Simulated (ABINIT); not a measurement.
# Beyond one shot: SrAlSiH (P3m1), part 2 of 3

How far does self-consistency move the gap of SrAlSiH (P3m1)?

ABINIT 10.8.3; LDA and many-body steps on it, plane waves. Known limits of the many-body steps: not at the basis limit; no spin-orbit coupling; coarse k mesh.

So far. Step 5 (evGW0, cycle 1): Against G0W0 in ABINIT (3×3×2 mesh, 102 bands, screening to 130.6 eV, Godby-Needs plasmon pole), the gap moves by +0.171 eV. This first cycle still uses the starting levels; it takes the full correction, at all points of the mesh, and its linearised value is 1.453 eV. Step 6 (evGW0, cycle 2): Against the cycle before, the gap moves by −0.113 eV.

## (7) evGW0, cycle 3

Level of this step: evGW0 on LDA, plane waves, norm-conserving pseudopotentials (ABINIT).

Contents of run.abi:

```
acell 3*1.0 Angstrom
rprim 
  4.229390707967 0.000000000008 0.000000000000
  -2.114695353990 3.662759795625 0.000000000000
  0.000000000000 0.000000000000 4.964784000000
ntypat 4
znucl 38 13 14 1
natom 4
typat 1 2 3 4
xred 
  0.000000000000 0.000000000000 0.000185000000
  0.666666666667 0.333333333333 0.460426000000
  0.333333333333 0.666666666667 0.554735000000
  0.666666666667 0.333333333333 0.107654000000
pp_dirpath "pseudos"
pseudos "Sr.upf, Al.upf, Si.upf, H.upf"
ecut 31
ngkpt 3 3 2
nshiftk 1
shiftk 0 0 0
kptopt 1
chksymbreak 0
istwfk *1
occopt 1
irdwfk 1
optdriver 4
nband 102
gwcalctyp 10
ecutsigx 31
symsigma 1
nkptgw 6
kptgw 
  0.0000000000 0.0000000000 0.0000000000
  0.3333333333 0.0000000000 0.0000000000
  0.3333333333 0.3333333333 0.0000000000
  0.0000000000 0.0000000000 0.5000000000
  0.3333333333 0.0000000000 0.5000000000
  0.3333333333 0.3333333333 0.5000000000
bdgw 
  1 14
  1 14
  1 14
  1 14
  1 14
  1 14
ecuteps 4.8
irdscr 1
ppmodel 1
irdqps 1
indata_prefix "in"
outdata_prefix "out"
tmpdata_prefix "tmp"
```

Started as:

```console
> OMP_NUM_THREADS=1 mpirun -n 4 abinit run.abi > log
```

The log of the run:

```text
.Version 10.8.3 of ABINIT. v10.8.2 released Aug 2026.

 Symmetries : space group P3 m 1 (#156); Bravais hP (primitive hexag.)
[... echo of the input left out ...]
== DATASET  1 ==================================================================
-   mpi_nproc: 4, omp_nthreads: 1 (-1 if OMP is not activated)

--- !DatasetInfo
iteration_state: {dtset: 1, }
dimensions: {natom: 4, nkpt: 6, mband: 102, nsppol: 1, nspinor: 1, nspden: 1, mpw: 4308, }
cutoff_energies: {ecut:  31.0, pawecutdg:  -1.0, }
[...]
.  kptgw no:  4; Maximum DeltaE = (   2.729   0.188) for band index:  1
.  kptgw no:  5; Maximum DeltaE = (   0.509   1.569) for band index:  1
.  kptgw no:  6; Maximum DeltaE = (  -0.839   0.008) for band index:  4

== END DATASET(S) ==============================================================
================================================================================

 -outvars: echo values of variables after computation  --------
           etotal      0.0000000000E+00
            nband         102
             nkpt           6
          spgroup         156
 [... the other variables as echoed above ...]

 Calculation completed.
```

The job ended after 46 s (4 MPI ranks of Arm Neoverse V2, shared host; peak memory 0.91 GiB; 3 min of CPU time).

This step gave:

- quasiparticle gap on the mesh: 1.527 eV
- gap of the density functional on the mesh: 0.8991 eV
- k of the valence top: 0, 0, 0.5
- k of the conduction bottom: 0.3333, 0, 0
- least direct quasiparticle gap on the computed points: 2.301 eV

Against the cycle before, the gap moves by +0.016 eV.

## (8) evGW0, cycle 4

run.abi is that of step 7.

The log of the run:

```text
.Version 10.8.3 of ABINIT. v10.8.2 released Aug 2026.

 Symmetries : space group P3 m 1 (#156); Bravais hP (primitive hexag.)
[... echo of the input left out ...]
== DATASET  1 ==================================================================
-   mpi_nproc: 4, omp_nthreads: 1 (-1 if OMP is not activated)

--- !DatasetInfo
iteration_state: {dtset: 1, }
dimensions: {natom: 4, nkpt: 6, mband: 102, nsppol: 1, nspinor: 1, nspden: 1, mpw: 4308, }
cutoff_energies: {ecut:  31.0, pawecutdg:  -1.0, }
[...]
.  kptgw no:  4; Maximum DeltaE = (   4.539  -1.577) for band index:  1
.  kptgw no:  5; Maximum DeltaE = (  -0.619   1.495) for band index:  1
.  kptgw no:  6; Maximum DeltaE = (   2.004   0.481) for band index:  1

== END DATASET(S) ==============================================================
================================================================================

 -outvars: echo values of variables after computation  --------
           etotal      0.0000000000E+00
            nband         102
             nkpt           6
          spgroup         156
 [... the other variables as echoed above ...]

 Calculation completed.
```

Run time: 46 s. Hardware: 4 MPI ranks; peak memory 0.91 GiB.

Numbers from this step:

```yaml
quasiparticle_gap_on_the_mesh: 1.525 eV
gap_of_the_density_functional_on_the_mesh: 0.8991 eV
k_of_the_valence_top: 0, 0, 0.5
k_of_the_conduction_bottom: 0.3333, 0, 0
least_direct_quasiparticle_gap_on_the_computed_points: 2.299 eV
```

Against the cycle before, the gap moves by −0.002 eV.

## (9) Screening, 3×3×2 mesh, 102 bands, screening to 130.6 eV

This step: RPA screening on LDA, plane waves, norm-conserving pseudopotentials.

run.abi, as its differences from that of step 8:

```diff
@@ -25,26 +25,13 @@
 irdwfk 1
-optdriver 4
+optdriver 3
 nband 102
+ecuteps 4.8
+inclvkb 2
+awtr 1
+symchi 1
 gwcalctyp 10
-ecutsigx 31
-symsigma 1
-nkptgw 6
-kptgw 
-  0.0000000000 0.0000000000 0.0000000000
-  0.3333333333 0.0000000000 0.0000000000
-  0.3333333333 0.3333333333 0.0000000000
-  0.0000000000 0.0000000000 0.5000000000
-  0.3333333333 0.0000000000 0.5000000000
-  0.3333333333 0.3333333333 0.5000000000
-bdgw 
-  1 14
-  1 14
-  1 14
-  1 14
-  1 14
-  1 14
-ecuteps 4.8
-irdscr 1
-ppmodel 1
-irdqps 1
+mbpt_sciss 0.634 eV
+nqptdm 1
+qptdm 
+  0 0 0
 indata_prefix "in"
```

The log of the run:

```text
.Version 10.8.3 of ABINIT. v10.8.2 released Aug 2026.

 Symmetries : space group P3 m 1 (#156); Bravais hP (primitive hexag.)
[... echo of the input left out ...]
== DATASET  1 ==================================================================
-   mpi_nproc: 4, omp_nthreads: 1 (-1 if OMP is not activated)

--- !DatasetInfo
iteration_state: {dtset: 1, }
dimensions: {natom: 4, nkpt: 6, mband: 102, nsppol: 1, nspinor: 1, nspden: 1, mpw: 4308, }
cutoff_energies: {ecut:  31.0, pawecutdg:  -1.0, }
electrons: {nelect:   1.80000000E+01, charge:   0.00000000E+00, occopt:   1.00000000E+00, tsmear:   1.00000000E-02, }

 SCREENING: Calculation of the susceptibility and dielectric matrices

 Based on a program developped by R.W. Godby, V. Olevano, G. Onida, and L. Reining.
 Incorporated in ABINIT by V. Olevano, G.-M. Rignanese, and M. Torrent.
.Using double precision arithmetic ; gwpc =  8

[... cell and pseudopotentials left out ...]
--------------------------------------------------------------------------------

 ==== K-mesh for the wavefunctions ====
 Number of points in the irreducible wedge :     6
[... list of points left out ...]
 Together with  6 symmetry operations and time-reversal symmetry
 yields    18 points in the full Brillouin Zone.

 ==== Q-mesh for the screening function ====
 Number of points in the irreducible wedge :     6
[... list of points left out ...]
 Together with  6 symmetry operations and time-reversal symmetry
 yields    18 points in the full Brillouin Zone.

 setmesh: FFT mesh size selected  =    25x   25x   36
          total number of points  =        22500

 vcoul_init : cutoff-mode = AUXILIARY_FUNCTION
 q-points for optical limit:   1
     1)      0.000010    0.000020    0.000030

 Dielectric matrix will be calculated only for some
 selected q points provided by the user through the input variables
 nqptdm and qptdm

- screening: taking advantage of time-reversal symmetry
- Maximum band index for partially occupied states nbvw = 9
- Remaining bands to be divided among processors   nbcw = 93
- Number of bands treated by each node ~23

 rdqps: reading QP wavefunctions of the previous step
        looking for file in_QPS
 file not found, 1st iteration initialized with KS eigenelements

 screening : performing a first self-consistency
 update of the energies in W by a scissor operator
 applying a scissor operator of [eV] :   0.634

 Number of electrons calculated from density =   18.0000; Expected =   18.0000
 average of density, n =  0.034681
 r_s =    1.9023
 omega_plasma =   17.9639 [eV]

 calculating chi0 at frequencies [eV] :
  1    0.000000E+00    0.000000E+00
  2    0.000000E+00    1.796388E+01

--------------------------------------------------------------------------------
  q-point number  1        q = ( 0.000000, 0.000000, 0.000000) [r.l.u.]
--------------------------------------------------------------------------------
[... chi0 elements left out ...]
 For q-point:  0.000010 0.000020 0.000030
  dielectric constant =  17.4742
  dielectric constant without local fields =  19.4607

  Average fulfillment of the sum rule on Im[epsilon] for q-point    1 :     84.05  [%]
[... wings left out ...]
== END DATASET(S) ==============================================================
================================================================================

 -outvars: echo values of variables after computation  --------
           etotal      0.0000000000E+00
            nband         102
             nkpt           6
          spgroup         156
 [... the other variables as echoed above ...]

 Calculation completed.
```

The job ended after 5.8 s (4 MPI ranks; peak memory 0.46 GiB; 23 s of CPU time).

Numbers from this step:

* ε∞ with local fields, on this mesh, along the program's q direction: 17.47
* the same without local fields: 19.46
* plasma frequency: 17.96 eV
* plane waves in the screening matrix: 237

This screening uses the functional's bands under a rigid shift, the mean opening of the cycle before.

## (10) Screening, 3×3×2 mesh, 102 bands, screening to 130.6 eV

This step: RPA screening on LDA from quasiparticle energies, plane waves, norm-conserving pseudopotentials.

run.abi, as its differences from that of step 9:

```diff
@@ -31,7 +31,11 @@
 symchi 1
+irdqps 1
 gwcalctyp 10
-mbpt_sciss 0.634 eV
-nqptdm 1
+nqptdm 5
 qptdm 
-  0 0 0
+  0.3333333333 0.0000000000 0.0000000000
+  0.3333333333 0.3333333333 0.0000000000
+  0.0000000000 0.0000000000 0.5000000000
+  0.3333333333 0.0000000000 0.5000000000
+  0.3333333333 0.3333333333 0.5000000000
 indata_prefix "in"
```

Contents of mrgscr.stdin:

```
2
merged
q0_SCR
out_SCR
1
```

Started as:

```console
> OMP_NUM_THREADS=1 mpirun -n 4 abinit run.abi > log; mrgscr < mrgscr.stdin
```

The log of the run:

```text
.Version 10.8.3 of ABINIT. v10.8.2 released Aug 2026.

 Symmetries : space group P3 m 1 (#156); Bravais hP (primitive hexag.)
[... echo of the input left out ...]
== DATASET  1 ==================================================================
-   mpi_nproc: 4, omp_nthreads: 1 (-1 if OMP is not activated)

--- !DatasetInfo
iteration_state: {dtset: 1, }
dimensions: {natom: 4, nkpt: 6, mband: 102, nsppol: 1, nspinor: 1, nspden: 1, mpw: 4308, }
cutoff_energies: {ecut:  31.0, pawecutdg:  -1.0, }
[...]
q-point number  1        q = ( 0.333333, 0.000000, 0.000000) [r.l.u.]
--------------------------------------------------------------------------------
[... chi0 elements left out ...]
  Average fulfillment of the sum rule on Im[epsilon] for q-point    2 :     92.81  [%]

--------------------------------------------------------------------------------
  q-point number  2        q = ( 0.333333, 0.333333, 0.000000) [r.l.u.]
--------------------------------------------------------------------------------
[... chi0 elements left out ...]
  Average fulfillment of the sum rule on Im[epsilon] for q-point    3 :     90.02  [%]

 [... 3 further q-points ...]
```

It took 7 s on 4 MPI ranks; peak memory 0.58 GiB.

This step gave:

* plasma frequency: 17.96 eV
* plane waves in the screening matrix: 237

This screening reads the quasiparticle levels of the cycle before.

## (11) evGW, cycle 1

This step: evGW on LDA, plane waves, norm-conserving pseudopotentials.

run.abi, as its differences from that of step 10:

```diff
@@ -25,12 +25,10 @@
 irdwfk 1
-optdriver 3
+optdriver 4
 nband 102
-ecuteps 4.8
-inclvkb 2
-awtr 1
-symchi 1
-irdqps 1
 gwcalctyp 10
-nqptdm 5
-qptdm 
+ecutsigx 31
+symsigma 1
+nkptgw 6
+kptgw 
+  0.0000000000 0.0000000000 0.0000000000
   0.3333333333 0.0000000000 0.0000000000
@@ -40,2 +38,13 @@
   0.3333333333 0.3333333333 0.5000000000
+bdgw 
+  1 14
+  1 14
+  1 14
+  1 14
+  1 14
+  1 14
+ecuteps 4.8
+irdscr 1
+ppmodel 1
+irdqps 1
 indata_prefix "in"
```

Started as:

```console
> OMP_NUM_THREADS=1 mpirun -n 4 abinit run.abi > log
```

The log of the run:

```text
.Version 10.8.3 of ABINIT. v10.8.2 released Aug 2026.

 Symmetries : space group P3 m 1 (#156); Bravais hP (primitive hexag.)
[... echo of the input left out ...]
== DATASET  1 ==================================================================
-   mpi_nproc: 4, omp_nthreads: 1 (-1 if OMP is not activated)

--- !DatasetInfo
iteration_state: {dtset: 1, }
dimensions: {natom: 4, nkpt: 6, mband: 102, nsppol: 1, nspinor: 1, nspden: 1, mpw: 4308, }
cutoff_energies: {ecut:  31.0, pawecutdg:  -1.0, }
[...]
.  kptgw no:  4; Maximum DeltaE = (   8.022   4.458) for band index:  1
.  kptgw no:  5; Maximum DeltaE = (   0.728   1.394) for band index:  1
.  kptgw no:  6; Maximum DeltaE = (  -0.927   0.004) for band index:  3

== END DATASET(S) ==============================================================
================================================================================

 -outvars: echo values of variables after computation  --------
           etotal      0.0000000000E+00
            nband         102
             nkpt           6
          spgroup         156
 [... the other variables as echoed above ...]

 Calculation completed.
```

Elapsed: 46 s, on 4 MPI ranks; peak memory 0.91 GiB; 3 min of CPU time.

This step gave:

```
quasiparticle gap on the mesh                         : 1.604 eV
gap of the density functional on the mesh             : 0.8991 eV
k of the valence top                                  : 0, 0, 0.5
k of the conduction bottom                            : 0.3333, 0, 0
least direct quasiparticle gap on the computed points : 2.383 eV
```

Against G0W0 in ABINIT (3×3×2 mesh, 102 bands, screening to 130.6 eV, Godby-Needs plasmon pole), the gap moves by +0.151 eV.

## (12) Screening, 3×3×2 mesh, 102 bands, screening to 130.6 eV

This step: RPA screening on LDA, plane waves, norm-conserving pseudopotentials.

run.abi, as its differences from that of step 11:

```diff
@@ -25,26 +25,13 @@
 irdwfk 1
-optdriver 4
+optdriver 3
 nband 102
+ecuteps 4.8
+inclvkb 2
+awtr 1
+symchi 1
 gwcalctyp 10
-ecutsigx 31
-symsigma 1
-nkptgw 6
-kptgw 
-  0.0000000000 0.0000000000 0.0000000000
-  0.3333333333 0.0000000000 0.0000000000
-  0.3333333333 0.3333333333 0.0000000000
-  0.0000000000 0.0000000000 0.5000000000
-  0.3333333333 0.0000000000 0.5000000000
-  0.3333333333 0.3333333333 0.5000000000
-bdgw 
-  1 14
-  1 14
-  1 14
-  1 14
-  1 14
-  1 14
-ecuteps 4.8
-irdscr 1
-ppmodel 1
-irdqps 1
+mbpt_sciss 0.726 eV
+nqptdm 1
+qptdm 
+  0 0 0
 indata_prefix "in"
```

The log of the run:

```text
.Version 10.8.3 of ABINIT. v10.8.2 released Aug 2026.

 Symmetries : space group P3 m 1 (#156); Bravais hP (primitive hexag.)
[... echo of the input left out ...]
== DATASET  1 ==================================================================
-   mpi_nproc: 4, omp_nthreads: 1 (-1 if OMP is not activated)

--- !DatasetInfo
iteration_state: {dtset: 1, }
dimensions: {natom: 4, nkpt: 6, mband: 102, nsppol: 1, nspinor: 1, nspden: 1, mpw: 4308, }
cutoff_energies: {ecut:  31.0, pawecutdg:  -1.0, }
[...]
[... chi0 elements left out ...]
 For q-point:  0.000010 0.000020 0.000030
  dielectric constant =  17.0381
  dielectric constant without local fields =  18.9407

  Average fulfillment of the sum rule on Im[epsilon] for q-point    1 :     84.38  [%]
[... wings left out ...]
== END DATASET(S) ==============================================================
================================================================================

 -outvars: echo values of variables after computation  --------
           etotal      0.0000000000E+00
            nband         102
             nkpt           6
          spgroup         156
 [... the other variables as echoed above ...]

 Calculation completed.
```

Wall time 5.8 s (4 MPI ranks); peak memory 0.45 GiB.

This step gave:

| Quantity | Value |
| --- | --- |
| ε∞ with local fields, on this mesh, along the program's q direction | 17.04 |
| the same without local fields | 18.94 |
| plasma frequency | 17.96 eV |
| plane waves in the screening matrix | 237 |

This screening uses the functional's bands under a rigid shift, the mean opening of the cycle before.

(Part 2 of 3 ends here.)

[Paths, hosts, dates, memory and timing lines, banners, echoed tables and standing remarks are left out of the program output.]

[Logs are printed without paths, hosts, clocks, repeated set-up lines and the standing remarks that a program may print on its own settings, such as how far it seeks lower states.]

[Runs of the session that timed out or met a known fault of the program may be left out.]

[Hosts, paths, dates, database ids (printed as entryN), source tags and the programs' standing remarks are cut or masked in the printed files.]

[G0W0 gaps are taken among the corrected bands and points alone; a level outside them can change the order at an edge.]

[Where the unnamed code stands beside ABINIT at settings called matched, ABINIT's density can come from a denser mesh and the files from another edition; pairs whose starting gaps differed by over 0.03 eV were left out, so agreement reads better than it is.]
